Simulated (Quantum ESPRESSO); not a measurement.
# Angle-resolved view of bilayer T-TiS2, part 9 of 10

Aim: the bands that angle-resolved photoemission would see on bilayer T-TiS2, and the vacuum level.

Quantum ESPRESSO 7.5; DFT, PBE, plane waves, ultrasoft GBRV pseudopotentials, scalar-relativistic.

So far. Step 8 (Projected DOS and spectra): The DOS rests on a finite mesh, so a small value at the Fermi level is uncertain. At the Fermi level the DOS is 0.85 states/eV a cell, and on the broadened curves Ti 3d holds 68 % of the total there.

### Step 10. Other settings: self-consistent run: mixing_beta = 0.7 and mixing_mode = "local-TF"

This step: DFT, PBE, plane waves, ultrasoft GBRV pseudopotentials, scalar-relativistic; changed: mixing_beta = 0.7, mixing_mode = "local-TF" (Quantum ESPRESSO 7.5).

Some settings are changed to see whether the read-outs move.

Input file scf.in:

```
&control
  calculation = 'scf'
  prefix = 'pes'
  outdir = './tmp'
  pseudo_dir = './pp'
  tprnfor = .true.
/
&system
  ibrav = 0
  nat = 6
  ntyp = 2
  ecutwfc = 40.0
  ecutrho = 200.0
  occupations = 'smearing'
  nbnd = 32
  smearing = 'fd'
  degauss = 0.00147
/
&electrons
  conv_thr = 3.6e-08
  mixing_beta = 0.7
  electron_maxstep = 120
  mixing_mode = 'local-TF'
  mixing_ndim = 4
/
ATOMIC_SPECIES
S 32.0600 s_pbe_v1.4.uspp.F.UPF
Ti 47.8670 ti_pbe_v1.4.uspp.F.UPF
CELL_PARAMETERS angstrom
 3.354603430 0.000000000 0.000000000
 -1.677301720 2.905171790 0.000000000
 0.000000000 0.000000000 23.542500000
ATOMIC_POSITIONS crystal
S 0.333333330 0.666666670 0.681897500
Ti 0.000000000 0.000000000 0.620438530
S 0.666666670 0.333333330 0.559514180
S 0.333333330 0.666666670 0.440485820
Ti 0.000000000 0.000000000 0.379561470
S 0.666666670 0.333333330 0.318102500
K_POINTS automatic
12 12 1 0 0 0
```

Launch:

```
OMP_NUM_THREADS=1 mpirun -n 4 pw.x -nk 4 -in scf.in > scf.out
```

The program printed:

```text
[banner, memory and clock lines left out]
Program PWSCF v.7.5 starts

          URL

     Message from routine setup:
     using ibrav=0 with symmetry is DISCOURAGED, use correct ibrav instead

     G-vector sticks info

     bravais-lattice index     =            0
     lattice parameter (alat)  =       6.3393  a.u.
     unit-cell volume          =    1548.3252 (a.u.)^3
     number of atoms/cell      =            6
     number of atomic types    =            2
     number of electrons       =        48.00
     number of Kohn-Sham states=           32
     kinetic-energy cutoff     =      40.0000  Ry
     charge density cutoff     =     200.0000  Ry
     scf convergence threshold =      3.6E-08
     mixing beta               =       0.7000
     number of iterations used =            4  local-TF  mixing
     Exchange-correlation=  SLA  PW   PBX  PBC
                           (   1   4   3   4   0   0   0)

     celldm(1)=   6.339282  celldm(2)=   0.000000  celldm(3)=   0.000000
     celldm(4)=   0.000000  celldm(5)=   0.000000  celldm(6)=   0.000000

     crystal axes: (cart. coord. in units of alat)
               a(1) = (   1.000000   0.000000   0.000000 )
               a(2) = (  -0.500000   0.866025   0.000000 )
               a(3) = (   0.000000   0.000000   7.017968 )

     reciprocal axes: (cart. coord. in units 2 pi/alat)
               b(1) = (  1.000000  0.577350 -0.000000 )
               b(2) = (  0.000000  1.154701  0.000000 )
               b(3) = (  0.000000 -0.000000  0.142491 )

     PseudoPot. # 1 for S  read from file:
     ./pp/s_pbe_v1.4.uspp.F.UPF
     Pseudo is Ultrasoft + core correction, Zval =  6.0
     Generated by new atomic code, or converted to UPF format
     Using radial grid of  907 points,  6 beta functions with:
                l(1) =   0
                l(2) =   0
                l(3) =   1
                l(4) =   1
                l(5) =   2
                l(6) =   2
     Q(r) pseudized with  8 coefficients,  rinner =    1.300   1.300   1.300
                                                       1.300   1.300

     PseudoPot. # 2 for Ti read from file:
     ./pp/ti_pbe_v1.4.uspp.F.UPF
     Pseudo is Ultrasoft + core correction, Zval = 12.0
     Generated by new atomic code, or converted to UPF format
     Using radial grid of  851 points,  6 beta functions with:
                l(1) =   0
                l(2) =   0
                l(3) =   1
                l(4) =   1
                l(5) =   2
                l(6) =   2
     Q(r) pseudized with  6 coefficients,  rinner =    1.000   1.000   1.000
                                                       1.000   1.000

     atomic species   valence    mass     pseudopotential
     S                 6.00    32.06000     S ( 1.00)
     Ti               12.00    47.86700     Ti( 1.00)

     12 Sym. Ops., with inversion, found

   Cartesian axes

     site n.     atom                  positions (alat units)
         1        S      tau(   1) = (  -0.0000000   0.5773503   4.7855349  )
         2        Ti     tau(   2) = (   0.0000000   0.0000000   4.3542178  )
         3        S      tau(   3) = (   0.5000000   0.2886751   3.9266527  )
         4        S      tau(   4) = (  -0.0000000   0.5773503   3.0913155  )
         5        Ti     tau(   5) = (   0.0000000   0.0000000   2.6637503  )
         6        S      tau(   6) = (   0.5000000   0.2886751   2.2324332  )

     number of k points=    19  Fermi-Dirac smearing, width (Ry)=  0.0015
                       cart. coord. in units 2pi/alat
        k(    1) = (   0.0000000   0.0000000   0.0000000), wk =   0.0138889
        k(    2) = (   0.0000000   0.0962250   0.0000000), wk =   0.0833333
        k(    3) = (   0.0000000   0.1924501   0.0000000), wk =   0.0833333
        k(    4) = (   0.0000000   0.2886751   0.0000000), wk =   0.0833333
        k(    5) = (   0.0000000   0.3849002   0.0000000), wk =   0.0833333
        k(    6) = (   0.0000000   0.4811252   0.0000000), wk =   0.0833333
        k(    7) = (   0.0000000  -0.5773503   0.0000000), wk =   0.0416667
        k(    8) = (   0.0833333   0.1443376   0.0000000), wk =   0.0833333
        k(    9) = (   0.0833333   0.2405626   0.0000000), wk =   0.1666667
        k(   10) = (   0.0833333   0.3367877   0.0000000), wk =   0.1666667
        k(   11) = (   0.0833333   0.4330127   0.0000000), wk =   0.1666667
        k(   12) = (   0.0833333   0.5292377   0.0000000), wk =   0.1666667
        k(   13) = (   0.1666667   0.2886751   0.0000000), wk =   0.0833333
        k(   14) = (   0.1666667   0.3849002   0.0000000), wk =   0.1666667
        k(   15) = (   0.1666667   0.4811252   0.0000000), wk =   0.1666667
        k(   16) = (   0.1666667   0.5773503   0.0000000), wk =   0.0833333
        k(   17) = (   0.2500000   0.4330127   0.0000000), wk =   0.0833333
        k(   18) = (   0.2500000   0.5292377   0.0000000), wk =   0.1666667
        k(   19) = (   0.3333333   0.5773503   0.0000000), wk =   0.0277778

     Dense  grid:    74019 G-vectors     FFT dimensions: (  30,  30, 216)

     Smooth grid:    52949 G-vectors     FFT dimensions: (  25,  25, 180)

     Check: negative core charge=   -0.000002

     Initial potential from superposition of free atoms

     starting charge      45.9998, renormalised to      48.0000

     negative rho (up, down):  5.977E-03 0.000E+00
     Starting wfcs are   36 randomized atomic wfcs

     per-process dynamical memory:    69.4 Mb

     Self-consistent Calculation

     iteration #  1     ecut=    40.00 Ry     beta= 0.70
     Davidson diagonalization with overlap
     ethr =  1.00E-02,  avg # of iterations =  2.2

     Threshold (ethr) on eigenvalues was too large:
     Diagonalizing with lowered threshold

     Davidson diagonalization with overlap
     ethr =  7.13E-04,  avg # of iterations =  2.0

     negative rho (up, down):  3.802E-03 0.000E+00

     total energy              =    -335.47303148 Ry
     estimated scf accuracy    <       0.44952353 Ry

     iteration #  2     ecut=    40.00 Ry     beta= 0.70
     Davidson diagonalization with overlap
     ethr =  9.37E-04,  avg # of iterations =  1.1

     negative rho (up, down):  2.998E-03 0.000E+00

     total energy              =    -335.43734359 Ry
     estimated scf accuracy    <       0.17644834 Ry

     iteration #  3     ecut=    40.00 Ry     beta= 0.70
     Davidson diagonalization with overlap
     ethr =  3.68E-04,  avg # of iterations =  2.1

     negative rho (up, down):  3.015E-03 0.000E+00

     total energy              =    -335.46169837 Ry
     estimated scf accuracy    <       0.01487094 Ry

     iteration #  4     ecut=    40.00 Ry     beta= 0.70
     Davidson diagonalization with overlap
     ethr =  3.10E-05,  avg # of iterations =  2.4

     negative rho (up, down):  3.077E-03 0.000E+00

     total energy              =    -335.46249673 Ry
     estimated scf accuracy    <       0.00739090 Ry

     iteration #  5     ecut=    40.00 Ry     beta= 0.70
     Davidson diagonalization with overlap
     ethr =  1.54E-05,  avg # of iterations =  2.0

     negative rho (up, down):  3.034E-03 0.000E+00

     total energy              =    -335.46206352 Ry
     estimated scf accuracy    <       0.00451033 Ry

     iteration #  6     ecut=    40.00 Ry     beta= 0.70
     Davidson diagonalization with overlap
     ethr =  9.40E-06,  avg # of iterations =  1.3

     negative rho (up, down):  3.170E-03 0.000E+00

     total energy              =    -335.46172234 Ry
     estimated scf accuracy    <       0.00214168 Ry

     iteration #  7     ecut=    40.00 Ry     beta= 0.70
     Davidson diagonalization with overlap
     ethr =  4.46E-06,  avg # of iterations =  3.3

     negative rho (up, down):  3.566E-03 0.000E+00

     total energy              =    -335.46163466 Ry
     estimated scf accuracy    <       0.00146878 Ry

     iteration #  8     ecut=    40.00 Ry     beta= 0.70
     Davidson diagonalization with overlap
     ethr =  3.06E-06,  avg # of iterations =  2.0

     negative rho (up, down):  4.609E-03 0.000E+00

     total energy              =    -335.46184750 Ry
     estimated scf accuracy    <       0.00039838 Ry

     iteration #  9     ecut=    40.00 Ry     beta= 0.70
     Davidson diagonalization with overlap
     ethr =  8.30E-07,  avg # of iterations =  2.2

     negative rho (up, down):  4.923E-03 0.000E+00

     total energy              =    -335.46193941 Ry
     estimated scf accuracy    <       0.00008786 Ry

     iteration # 10     ecut=    40.00 Ry     beta= 0.70
     Davidson diagonalization with overlap
     ethr =  1.83E-07,  avg # of iterations =  1.7

     negative rho (up, down):  5.350E-03 0.000E+00

     total energy              =    -335.46196399 Ry
     estimated scf accuracy    <       0.00002338 Ry

     iteration # 11     ecut=    40.00 Ry     beta= 0.70
     Davidson diagonalization with overlap
     ethr =  4.87E-08,  avg # of iterations =  2.2

     negative rho (up, down):  5.527E-03 0.000E+00

     total energy              =    -335.46196393 Ry
     estimated scf accuracy    <       0.00000664 Ry

     iteration # 12     ecut=    40.00 Ry     beta= 0.70
     Davidson diagonalization with overlap
     ethr =  1.38E-08,  avg # of iterations =  2.5

     negative rho (up, down):  5.606E-03 0.000E+00

     total energy              =    -335.46196511 Ry
     estimated scf accuracy    <       0.00000101 Ry

     iteration # 13     ecut=    40.00 Ry     beta= 0.70
     Davidson diagonalization with overlap
     ethr =  2.11E-09,  avg # of iterations =  3.3

     negative rho (up, down):  5.636E-03 0.000E+00

     total energy              =    -335.46196521 Ry
     estimated scf accuracy    <       0.00000024 Ry

     iteration # 14     ecut=    40.00 Ry     beta= 0.70
     Davidson diagonalization with overlap
     ethr =  4.97E-10,  avg # of iterations =  4.0

     negative rho (up, down):  5.634E-03 0.000E+00

     End of self-consistent calculation

          k = 0.0000 0.0000 0.0000 (  6605 PWs)   bands (ev):

   -56.5474 -56.5474 -32.7852 -32.7851 -32.7295 -32.7295 -32.7295 -32.7295
   -12.8113 -12.5722 -11.6122 -11.3131  -4.1872  -3.3553  -1.6699  -1.6699
    -1.6445  -1.6445  -1.0272   0.1717   1.0807   1.0807   1.1759   1.1759
     1.5419   1.5419   1.5513   1.5513   1.9707   2.3875   4.6280   4.6290

          k = 0.0000 0.0962 0.0000 (  6639 PWs)   bands (ev):

   -56.5464 -56.5464 -32.7831 -32.7830 -32.7398 -32.7398 -32.7318 -32.7318
   -12.7257 -12.4875 -11.5755 -11.2868  -4.0909  -3.2714  -2.0383  -1.8747
    -1.6458  -1.6136  -0.6760   0.2394   0.3783   0.4432   0.6644   0.7568
     1.6961   1.7126   1.9349   1.9588   2.1682   2.5726   4.3632   4.4945

          k = 0.0000 0.1925 0.0000 (  6657 PWs)   bands (ev):

   -56.5436 -56.5436 -32.7775 -32.7775 -32.7679 -32.7679 -32.7382 -32.7382
   -12.4803 -12.2457 -11.4717 -11.2140  -3.8245  -3.0566  -2.5654  -2.2700
    -1.5940  -1.5443  -0.8654  -0.7153  -0.3192   0.1632   0.2681   0.3634
     1.5818   1.6491   2.3574   2.3930   2.4714   2.8220   4.0025   4.1480

          k = 0.0000 0.2887 0.0000 (  6641 PWs)   bands (ev):

   -56.5399 -56.5399 -32.8065 -32.8065 -32.7695 -32.7694 -32.7469 -32.7469
   -12.1124 -11.8871 -11.3194 -11.1121  -3.5260  -2.9749  -2.8984  -2.5160
    -2.0178  -1.8140  -1.5734  -1.5005  -0.3624  -0.1884  -0.0691   0.1271
     1.3569   1.4640   2.5772   2.6316   2.6903   2.9689   3.9476   4.3534

          k = 0.0000 0.3849 0.0000 (  6633 PWs)   bands (ev):

[...]
k = 0.0000 0.4811 0.0000 (  6609 PWs)   bands (ev):

[...]
k = 0.0000-0.5774 0.0000 (  6610 PWs)   bands (ev):

[...]
k = 0.0833 0.1443 0.0000 (  6651 PWs)   bands (ev):

[...]
k = 0.0833 0.2406 0.0000 (  6654 PWs)   bands (ev):

[...]
k = 0.0833 0.3368 0.0000 (  6623 PWs)   bands (ev):

[...]
k = 0.0833 0.4330 0.0000 (  6616 PWs)   bands (ev):

[...]
k = 0.0833 0.5292 0.0000 (  6607 PWs)   bands (ev):

[...]
k = 0.1667 0.2887 0.0000 (  6617 PWs)   bands (ev):

[...]
k = 0.1667 0.3849 0.0000 (  6608 PWs)   bands (ev):

[...]
k = 0.1667 0.4811 0.0000 (  6586 PWs)   bands (ev):

[...]
k = 0.1667 0.5774 0.0000 (  6578 PWs)   bands (ev):

[...]
k = 0.2500 0.4330 0.0000 (  6594 PWs)   bands (ev):

[...]
k = 0.2500 0.5292 0.0000 (  6577 PWs)   bands (ev):

   -56.5310 -56.5310 -32.8541 -32.8541 -32.8098 -32.8098 -32.7511 -32.7511
   -11.0308 -10.9314 -10.8410 -10.8354  -3.6937  -3.6910  -3.3445  -3.1666
    -2.5990  -2.4759  -1.9082  -1.7797  -1.6712  -1.4057  -1.2633  -1.1464
     2.1086   2.2170   2.5875   2.7704   2.7913   2.8529   3.9869   4.2181

          k = 0.3333 0.5774 0.0000 (  6576 PWs)   bands (ev):

   -56.5305 -56.5305 -32.8354 -32.8354 -32.8348 -32.8348 -32.7501 -32.7501
   -10.9298 -10.9298 -10.8003 -10.8003  -3.4143  -3.4143  -3.2622  -3.1712
    -3.1712  -2.9858  -1.9073  -1.5784  -1.5784  -1.5648  -1.3562  -1.3562
     2.3259   2.3331   2.6123   2.6123   2.8037   2.8037   4.2092   4.2097

     the Fermi energy is     0.9900 ev

!    total energy              =    -335.46196528 Ry
     estimated scf accuracy    <       0.00000002 Ry
     smearing contrib. (-TS)   =      -0.00010231 Ry
     internal energy E=F+TS    =    -335.46186297 Ry

     The total energy is F=E-TS. E is the sum of the following terms:
     one-electron contribution =   -2014.18251766 Ry
     hartree contribution      =    1011.21542787 Ry
     xc contribution           =     -69.88220874 Ry
     ewald contribution        =     737.38743557 Ry

     convergence has been achieved in  14 iterations

     negative rho (up, down):  5.634E-03 0.000E+00

     Forces acting on atoms (cartesian axes, Ry/au):

     atom    1 type  1   force =     0.00000000   -0.00000000    0.00104349
     atom    2 type  2   force =     0.00000000    0.00000000    0.00326198
     atom    3 type  1   force =    -0.00000000   -0.00000000    0.00212143
     atom    4 type  1   force =    -0.00000000   -0.00000000   -0.00212143
     atom    5 type  2   force =     0.00000000   -0.00000000   -0.00326198
     atom    6 type  1   force =     0.00000000   -0.00000000   -0.00104349

     Total force =     0.005697     Total SCF correction =     0.000571
     SCF correction compared to forces is large: reduce conv_thr to get better values

     XML data file, charge density, pseudopotentials, collected wavefunctions

                                        0.00s GPU  (     263 calls)
```

It took 39 s on 4 MPI ranks of Intel Xeon Platinum 8259CL at 2.50GHz (Skylake/Cascade Lake), shared host.

Numbers from this step:

```
Fermi energy : 0.9900 eV
```

Against step 6 (now other mixing), the free energy stays within 0.05 meV an atom. The two runs end at the same energy.

### Step 11. Other settings: planar potential: mixing_beta = 0.7 and mixing_mode = "local-TF"

pp.x writes the bare plus Hartree potential and average.x takes its planar mean, whose flat part in the vacuum is the vacuum level.

Input file pp.in:

```
&inputpp
  prefix = 'pes'
  outdir = './tmp'
  filplot = 'v.dat'
  plot_num = 11
/
```

Input file average.in:

```
1
v.dat
1.0
400
3
3.779
```

Launch:

```
OMP_NUM_THREADS=1 pp.x -in pp.in > pp.out
OMP_NUM_THREADS=1 average.x < average.in > average.out
```

The program printed:

```text
[banner, memory and clock lines left out]
Program POST-PROC v.7.5 starts

          URL

     ./tmp/pes.save/

     IMPORTANT: XC functional enforced from input :
     Exchange-correlation= PBE
                           (   1   4   3   4   0   0   0)
     Any further DFT definition will be discarded
     Please, verify this is what you really want

     G-vector sticks info

     Check: negative core charge=   -0.000002

     negative rho (up, down):  5.634E-03 0.000E+00

     Calling punch_plot, plot_num =  11
     Writing data to file  v.dat
     Message from routine chdens:
     namelist plot not found or invalid, exiting
```

Run time: 3.8 s. Hardware: 1 MPI rank.

The planar mean, electrostatic potential oscillates, so the rows of the table below give means over windows of 1 Å about each position, cut where the curve ends. Its maxima inside the range that stand out by 2 % of the span (Å: eV): 8.2: -5.53, 9.7: -5.78, 11.8: 4.65, 13.8: -5.78, 15.4: -5.53. Its minima: 7.5: -11.6, 8.9: -15.0, 10.4: -11.7, 13.2: -11.7, 14.6: -15.0, 16.0: -11.6.

From the Fermi level. The planar mean, electrostatic potential by z; means over each step:

```tsv
z (Å)	planar mean, electrostatic potential (eV)
0	5.81
1	5.81
2	5.81
3	5.81
4	5.81
5	5.78
6	5.20
7	-3.75
8	-8.21
9	-12.3
10	-8.83
11	-1.76
12	3.67
13	-8.07
14	-8.87
15	-10.2
16	-9.23
17	2.48
18	5.67
19	5.80
20	5.81
21	5.81
22	5.81
23	5.81
```

(Part 9 of 10 ends here.)

[Logs are printed without paths, hosts, clocks, repeated set-up lines and the standing remarks that a program may print on its own settings, such as how far it seeks lower states.]

[Hosts, paths, dates, database ids (printed as entryN), source tags and the programs' standing remarks are cut or masked in the printed files.]

[Maps of the electrostatic potential energy from the unnamed code leave out the sawtooth potential of an applied field or a dipole correction, so their vacuum need not be flat; work functions include it.]
